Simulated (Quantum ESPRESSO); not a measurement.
# Monolayer SrPb2N2: surface electronic structure, part 7 of 10

How far below the vacuum do the levels of monolayer SrPb2N2 lie, and where along the normal do they sit?

Quantum ESPRESSO 7.5; DFT, PBEsol, plane waves, ultrasoft GBRV pseudopotentials, scalar-relativistic (the session's first sound run).

So far. Step 2 (The crystal that the slab is cut from): At this level the gap is 0.32 eV on the k-mesh of the self-consistent run, which can miss the band edges.

**10. With spin–orbit coupling**

Level of this step: DFT, PBEsol, plane waves, norm-conserving PseudoDojo pseudopotentials, with spin-orbit coupling (Quantum ESPRESSO).

The bands are solved at chosen points on the fixed potential.

The input, bands.in:

```
&control
  calculation = 'bands'
  prefix = 'pes'
  outdir = './tmp'
  pseudo_dir = './pp'
  verbosity = 'high'
/
&system
  ibrav = 0
  nat = 5
  ntyp = 3
  ecutwfc = 84.0
  ecutrho = 336.0
  occupations = 'smearing'
  nbnd = 64
  smearing = 'fd'
  degauss = 0.00147
  noncolin = .true.
  lspinorb = .true.
/
&electrons
  conv_thr = 3e-08
  mixing_beta = 0.3
  electron_maxstep = 120
  mixing_mode = 'local-TF'
  diago_full_acc = .true.
/
ATOMIC_SPECIES
Pb 207.2000 Pb.upf
N 14.0070 N.upf
Sr 87.6200 Sr.upf
CELL_PARAMETERS angstrom
 3.504228780 0.000000000 0.000000000
 -1.752114390 3.034751150 0.000000000
 0.000000000 0.000000000 20.807360460
ATOMIC_POSITIONS crystal
Pb 0.333333330 0.666666670 0.638475230
N 0.666666670 0.333333330 0.577171420
Sr 0.000000000 0.000000000 0.500000000
N 0.333333330 0.666666670 0.422828580
Pb 0.666666670 0.333333330 0.361524770
K_POINTS crystal
61
 0.33333333 0.33333333 0.00000000 1
 0.31666667 0.31666667 0.00000000 1
 0.30000000 0.30000000 0.00000000 1
 0.28333333 0.28333333 0.00000000 1
 0.26666667 0.26666667 0.00000000 1
 0.25000000 0.25000000 0.00000000 1
 ! [... 53 more points ...]
 0.34166667 0.31666667 0.00000000 1
 0.33333333 0.33333333 0.00000000 1
```

The run is started by

```
$ OMP_NUM_THREADS=1 mpirun -n 4 pw.x -nk 4 -in bands.in > bands.out
```

Log:

```text
[banner, memory and clock lines left out]
Program PWSCF v.7.5 starts

          URL

     Atomic positions and unit cell read from directory:
     ./tmp/pes.save/

     Message from routine setup:
     using ibrav=0 with symmetry is DISCOURAGED, use correct ibrav instead

     G-vector sticks info

     bravais-lattice index     =            0
     lattice parameter (alat)  =       6.6220  a.u.
     unit-cell volume          =    1493.2383 (a.u.)^3
     number of atoms/cell      =            5
     number of atomic types    =            3
     number of electrons       =        48.00
     number of Kohn-Sham states=           64
     kinetic-energy cutoff     =      84.0000  Ry
     charge density cutoff     =     336.0000  Ry
     Exchange-correlation= PBESOL
                           (   1   4  10   8   0   0   0)
     Non magnetic calculation with spin-orbit

     celldm(1)=   6.622033  celldm(2)=   0.000000  celldm(3)=   0.000000
     celldm(4)=   0.000000  celldm(5)=   0.000000  celldm(6)=   0.000000

     crystal axes: (cart. coord. in units of alat)
               a(1) = (   1.000000   0.000000   0.000000 )
               a(2) = (  -0.500000   0.866025   0.000000 )
               a(3) = (   0.000000   0.000000   5.937786 )

     reciprocal axes: (cart. coord. in units 2 pi/alat)
               b(1) = (  1.000000  0.577350 -0.000000 )
               b(2) = (  0.000000  1.154701  0.000000 )
               b(3) = (  0.000000 -0.000000  0.168413 )

     PseudoPot. # 1 for Pb read from file:
     ./pp/Pb.upf
     Pseudo is Norm-conserving + core correction, Zval = 14.0
     Generated using ONCVPSP code by D. R. Hamann
     Using radial grid of 1760 points, 10 beta functions with:
                l(1) =   0
                l(2) =   0
                l(3) =   1
                l(4) =   1
                l(5) =   1
                l(6) =   1
                l(7) =   2
                l(8) =   2
                l(9) =   2
               l(10) =   2

     PseudoPot. # 2 for N  read from file:
     ./pp/N.upf
     Pseudo is Norm-conserving + core correction, Zval =  5.0
     Generated using ONCVPSP code by D. R. Hamann
     Using radial grid of 1070 points,  6 beta functions with:
                l(1) =   0
                l(2) =   0
                l(3) =   1
                l(4) =   1
                l(5) =   1
                l(6) =   1

     PseudoPot. # 3 for Sr read from file:
     ./pp/Sr.upf
     Pseudo is Norm-conserving + core correction, Zval = 10.0
     Generated using ONCVPSP code by D. R. Hamann
     Using radial grid of 1834 points, 10 beta functions with:
                l(1) =   0
                l(2) =   0
                l(3) =   1
                l(4) =   1
                l(5) =   1
                l(6) =   1
                l(7) =   2
                l(8) =   2
                l(9) =   2
               l(10) =   2

     atomic species   valence    mass     pseudopotential
     Pb               14.00   207.20000     Pb( 1.00)
     N                 5.00    14.00700     N ( 1.00)
     Sr               10.00    87.62000     Sr( 1.00)

     12 Sym. Ops., with inversion, found

                                    s                        frac. trans.

      isym =  1     identity

 cryst.   s( 1) = (     1          0          0      )
                  (     0          1          0      )
                  (     0          0          1      )

 cart.    s( 1) = (  1.0000000 -0.0000000  0.0000000 )
                  (  0.0000000  1.0000000  0.0000000 )
                  (  0.0000000  0.0000000  1.0000000 )

      isym =  2     180 deg rotation - cart. axis [1,0,0]

 cryst.   s( 2) = (     1          0          0      )
                  (    -1         -1          0      )
                  (     0          0         -1      )

 cart.    s( 2) = (  1.0000000 -0.0000000  0.0000000 )
                  (  0.0000000 -1.0000000  0.0000000 )
                  (  0.0000000  0.0000000 -1.0000000 )

      isym =  3     120 deg rotation - cryst. axis [0,0,1]

 cryst.   s( 3) = (     0          1          0      )
                  (    -1         -1          0      )
                  (     0          0          1      )

 cart.    s( 3) = ( -0.5000000 -0.8660254  0.0000000 )
                  (  0.8660254 -0.5000000  0.0000000 )
                  (  0.0000000  0.0000000  1.0000000 )

      isym =  4     120 deg rotation - cryst. axis [0,0,-1]

 cryst.   s( 4) = (    -1         -1          0      )
                  (     1          0          0      )
                  (     0          0          1      )

 cart.    s( 4) = ( -0.5000000  0.8660254  0.0000000 )
                  ( -0.8660254 -0.5000000  0.0000000 )
                  (  0.0000000  0.0000000  1.0000000 )

      isym =  5     180 deg rotation - cryst. axis [0,1,0]

 cryst.   s( 5) = (    -1         -1          0      )
[...]
cart.    s( 5) = ( -0.5000000 -0.8660254  0.0000000 )
[...]
isym =  6     180 deg rotation - cryst. axis [1,1,0]

 cryst.   s( 6) = (     0          1          0      )
[...]
cart.    s( 6) = ( -0.5000000  0.8660254  0.0000000 )
[...]
isym =  7     inversion

 cryst.   s( 7) = (    -1          0          0      )
[...]
cart.    s( 7) = ( -1.0000000  0.0000000  0.0000000 )
[...]
isym =  8     inv. 180 deg rotation - cart. axis [1,0,0]

 cryst.   s( 8) = (    -1          0          0      )
[...]
cart.    s( 8) = ( -1.0000000  0.0000000  0.0000000 )
[...]
isym =  9     inv. 120 deg rotation - cryst. axis [0,0,1]

 cryst.   s( 9) = (     0         -1          0      )
[...]
cart.    s( 9) = (  0.5000000  0.8660254  0.0000000 )
[...]
isym = 10     inv. 120 deg rotation - cryst. axis [0,0,-1]

 cryst.   s(10) = (     1          1          0      )
[...]
cart.    s(10) = (  0.5000000 -0.8660254  0.0000000 )
[...]
isym = 11     inv. 180 deg rotation - cryst. axis [0,1,0]

 cryst.   s(11) = (     1          1          0      )
                  (     0         -1          0      )
                  (     0          0          1      )

 cart.    s(11) = (  0.5000000  0.8660254  0.0000000 )
                  (  0.8660254 -0.5000000  0.0000000 )
                  (  0.0000000  0.0000000  1.0000000 )

      isym = 12     inv. 180 deg rotation - cryst. axis [1,1,0]

 cryst.   s(12) = (     0         -1          0      )
                  (    -1          0          0      )
                  (     0          0          1      )

[...]
2        N      tau(   2) = (  0.6666667  0.3333333  0.5771714  )
         3        Sr     tau(   3) = (  0.0000000  0.0000000  0.5000000  )
         4        N      tau(   4) = (  0.3333333  0.6666667  0.4228286  )
         5        Pb     tau(   5) = (  0.6666667  0.3333333  0.3615248  )

     number of k points=    61  Fermi-Dirac smearing, width (Ry)=  0.0015
                       cart. coord. in units 2pi/alat
        k(    1) = (   0.3333333   0.5773503   0.0000000), wk =   0.0163934
        k(    2) = (   0.3166667   0.5484828   0.0000000), wk =   0.0163934
        k(    3) = (   0.3000000   0.5196152   0.0000000), wk =   0.0163934
        k(    4) = (   0.2833333   0.4907477   0.0000000), wk =   0.0163934
        k(    5) = (   0.2666667   0.4618802   0.0000000), wk =   0.0163934
        k(    6) = (   0.2500000   0.4330127   0.0000000), wk =   0.0163934
        k(    7) = (   0.2333333   0.4041452   0.0000000), wk =   0.0163934
        k(    8) = (   0.2166667   0.3752777   0.0000000), wk =   0.0163934
        k(    9) = (   0.2000000   0.3464102   0.0000000), wk =   0.0163934
        k(   10) = (   0.1833333   0.3175426   0.0000000), wk =   0.0163934
        k(   11) = (   0.1666667   0.2886751   0.0000000), wk =   0.0163934
        k(   12) = (   0.1500000   0.2598076   0.0000000), wk =   0.0163934
        k(   13) = (   0.1333333   0.2309401   0.0000000), wk =   0.0163934
        k(   14) = (   0.1166667   0.2020726   0.0000000), wk =   0.0163934
        k(   15) = (   0.1000000   0.1732051   0.0000000), wk =   0.0163934
        k(   16) = (   0.0833333   0.1443376   0.0000000), wk =   0.0163934
[...]
cryst. coord.
[...]
k(   54) = (   0.3916667   0.2166667   0.0000000), wk =   0.0163934
        k(   55) = (   0.3833333   0.2333333   0.0000000), wk =   0.0163934
        k(   56) = (   0.3750000   0.2500000   0.0000000), wk =   0.0163934
        k(   57) = (   0.3666667   0.2666667   0.0000000), wk =   0.0163934
        k(   58) = (   0.3583333   0.2833333   0.0000000), wk =   0.0163934
        k(   59) = (   0.3500000   0.3000000   0.0000000), wk =   0.0163934
        k(   60) = (   0.3416667   0.3166667   0.0000000), wk =   0.0163934
        k(   61) = (   0.3333333   0.3333333   0.0000000), wk =   0.0163934

     Dense  grid:   155539 G-vectors     FFT dimensions: (  40,  40, 240)

     Dynamical RAM for                 wfc:      37.92 MB

     Dynamical RAM for     wfc (w. buffer):      37.92 MB

     Dynamical RAM for           str. fact:       7.12 MB

     Dynamical RAM for           local pot:       0.00 MB

     Dynamical RAM for          nlocal pot:      38.51 MB

     Dynamical RAM for                qrad:      11.56 MB

     Dynamical RAM for          rho,v,vnew:      63.64 MB

     Dynamical RAM for           G-vectors:      10.09 MB

     Dynamical RAM for          h,s,v(r/c):       0.75 MB

     Dynamical RAM for          <psi|beta>:       0.25 MB

     Dynamical RAM for                 psi:      75.83 MB

     Dynamical RAM for                hpsi:      75.83 MB

     Dynamical RAM for      wfcinit/wfcrot:      56.97 MB

     The potential is recalculated from file :
     ./tmp/pes.save/charge-density

     Starting wfcs are   62 randomized atomic wfcs +    2 random wfcs

     Band Structure Calculation
     Davidson diagonalization with overlap

     Computing kpt #:     1  of    16 on this pool

     Computing kpt #:     2  of    16 on this pool

     Computing kpt #:     3  of    16 on this pool

     Computing kpt #:     4  of    16 on this pool

     Computing kpt #:     5  of    16 on this pool

     Computing kpt #:     6  of    16 on this pool

     Computing kpt #:     7  of    16 on this pool

     Computing kpt #:     8  of    16 on this pool

     Computing kpt #:     9  of    16 on this pool

     Computing kpt #:    10  of    16 on this pool

     Computing kpt #:    11  of    16 on this pool

     Computing kpt #:    12  of    16 on this pool

     Computing kpt #:    13  of    16 on this pool

     Computing kpt #:    14  of    16 on this pool

     Computing kpt #:    15  of    16 on this pool

     Computing kpt #:    16  of    16 on this pool

     ethr =  6.25E-11,  avg # of iterations = 55.9

     End of band structure calculation

          k = 0.3333 0.5774 0.0000 ( 19410 PWs)   bands (ev):

   -31.1929 -31.1929 -15.4482 -15.4482 -15.3978 -15.3978 -15.3068 -15.3068
   -15.2979 -15.2979 -14.6022 -14.6022 -13.7750 -13.7750 -13.2858 -13.2858
   -13.0077 -13.0077 -12.9829 -12.9829 -12.7450 -12.7450 -12.7147 -12.7147
   -12.6798 -12.6798 -12.6646 -12.6646  -9.6205  -9.6205  -9.5742  -9.5742
    -5.0875  -5.0875  -5.0762  -5.0762  -1.7062  -1.7062  -0.8979  -0.8979
    -0.3964  -0.3964  -0.0938  -0.0938   1.0579   1.0579   1.0866   1.0866
     4.3146   4.3146   4.8852   4.8852   5.2136   5.2136   5.9109   5.9109
     7.1649   7.1649   7.2035   7.2035   8.1968   8.1968   8.2435   8.2435

          k = 0.3167 0.5485 0.0000 ( 19388 PWs)   bands (ev):

   -31.1935 -31.1935 -15.4481 -15.4481 -15.3975 -15.3975 -15.3072 -15.3072
   -15.2983 -15.2983 -14.6043 -14.6043 -13.7684 -13.7684 -13.2874 -13.2874
   -13.0079 -13.0079 -12.9804 -12.9804 -12.7460 -12.7460 -12.7162 -12.7162
   -12.6792 -12.6792 -12.6623 -12.6623  -9.6558  -9.6558  -9.5570  -9.5570
    -5.1020  -5.1020  -5.0624  -5.0624  -1.6793  -1.6793  -0.9120  -0.9120
    -0.3952  -0.3952  -0.0766  -0.0766   1.0289   1.0289   1.1138   1.1138
     4.3203   4.3203   4.8189   4.8189   5.2970   5.2970   5.9461   5.9461
     7.0265   7.0265   7.2811   7.2811   8.1526   8.1526   8.2362   8.2362

          k = 0.3000 0.5196 0.0000 ( 19408 PWs)   bands (ev):

[...]
k = 0.2833 0.4907 0.0000 ( 19396 PWs)   bands (ev):

[...]
k = 0.2667 0.4619 0.0000 ( 19394 PWs)   bands (ev):

[...]
k = 0.2500 0.4330 0.0000 ( 19400 PWs)   bands (ev):

[...]
k = 0.2333 0.4041 0.0000 ( 19418 PWs)   bands (ev):

[...]
k = 0.2167 0.3753 0.0000 ( 19412 PWs)   bands (ev):

[...]
k = 0.2000 0.3464 0.0000 ( 19416 PWs)   bands (ev):

[...]
k = 0.1833 0.3175 0.0000 ( 19430 PWs)   bands (ev):

[...]
k = 0.1667 0.2887 0.0000 ( 19445 PWs)   bands (ev):

[...]
k = 0.1500 0.2598 0.0000 ( 19411 PWs)   bands (ev):

[...]
k = 0.1333 0.2309 0.0000 ( 19405 PWs)   bands (ev):

[...]
k = 0.1167 0.2021 0.0000 ( 19419 PWs)   bands (ev):

[...]
k = 0.1000 0.1732 0.0000 ( 19421 PWs)   bands (ev):

[...]
k = 0.0833 0.1443 0.0000 ( 19423 PWs)   bands (ev):

[...]
k = 0.4250 0.4186 0.0000 ( 19384 PWs)   bands (ev):

[...]
k = 0.4167 0.4330 0.0000 ( 19362 PWs)   bands (ev):

[...]
k = 0.4083 0.4474 0.0000 ( 19382 PWs)   bands (ev):

[...]
k = 0.4000 0.4619 0.0000 ( 19398 PWs)   bands (ev):

[...]
k = 0.3917 0.4763 0.0000 ( 19406 PWs)   bands (ev):

[...]
k = 0.3833 0.4907 0.0000 ( 19390 PWs)   bands (ev):

[...]
k = 0.3750 0.5052 0.0000 ( 19394 PWs)   bands (ev):

[...]
-15.2995 -15.2995 -14.6205 -14.6205 -13.7332 -13.7332 -13.2900 -13.2900
   -13.0112 -13.0112 -12.9687 -12.9687 -12.7559 -12.7559 -12.7197 -12.7197
   -12.6717 -12.6717 -12.6519 -12.6519  -9.7670  -9.7670  -9.5169  -9.5169
    -5.0986  -5.0986  -5.0888  -5.0888  -1.5605  -1.5605  -0.9260  -0.9260
    -0.4702  -0.4702   0.0471   0.0471   1.0452   1.0452   1.0845   1.0845
     4.2881   4.2881   4.5903   4.5903   5.6067   5.6067   6.1516   6.1516
     6.6267   6.6267   7.3901   7.3901   8.0270   8.0270   8.4787   8.4787

          k = 0.3667 0.5196 0.0000 ( 19386 PWs)   bands (ev):

   -31.1948 -31.1948 -15.4481 -15.4481 -15.3968 -15.3968 -15.3090 -15.3090
[... further rows ...]
```

Wall time 14 min (4 MPI ranks of Arm Neoverse V1, shared host).

Numbers from this step:

| Item | Value |
| --- | --- |
| gap on the path | 1.552 eV |
| least direct gap on the path | 1.576 eV |
| valence top on path | -2.00e-4 eV |

The electronic bands at the labelled points (eV, zero at the valence-band maximum; v1 is the highest filled band, c1 the lowest empty one):

```tsv
point	v4	v3	v2	v1	c1	c2	c3	c4
K	-0.70	-0.70	-0.67	-0.67	2.56	2.56	3.13	3.13
halfway	-0.49	-0.49	-0.40	-0.40	3.12	3.12	3.66	3.66
Γ	-0.32	-0.32	-0.02	-0.02	1.55	1.55	2.18	2.18
halfway	-0.70	-0.70	-0.25	-0.25	2.80	2.80	3.28	3.28
M	-1.18	-1.18	-0.28	-0.28	1.87	1.87	2.17	2.17
halfway	-0.86	-0.86	-0.49	-0.49	2.33	2.33	2.49	2.49
K	-0.70	-0.70	-0.67	-0.67	2.56	2.56	3.13	3.13
```

On this path the gap is indirect, 1.55 eV, with the valence top between K and Γ and the conduction bottom at Γ. The least direct gap is 1.58 eV.

(Part 7 of 10 ends here.)

[Logs are printed without paths, hosts, clocks, repeated set-up lines and the standing remarks that a program may print on its own settings, such as how far it seeks lower states.]

[Hosts, paths, dates, database ids (printed as entryN), source tags and the programs' standing remarks are cut or masked in the printed files.]

[Maps of the electrostatic potential energy from the unnamed code leave out the sawtooth potential of an applied field or a dipole correction, so their vacuum need not be flat; work functions include it.]
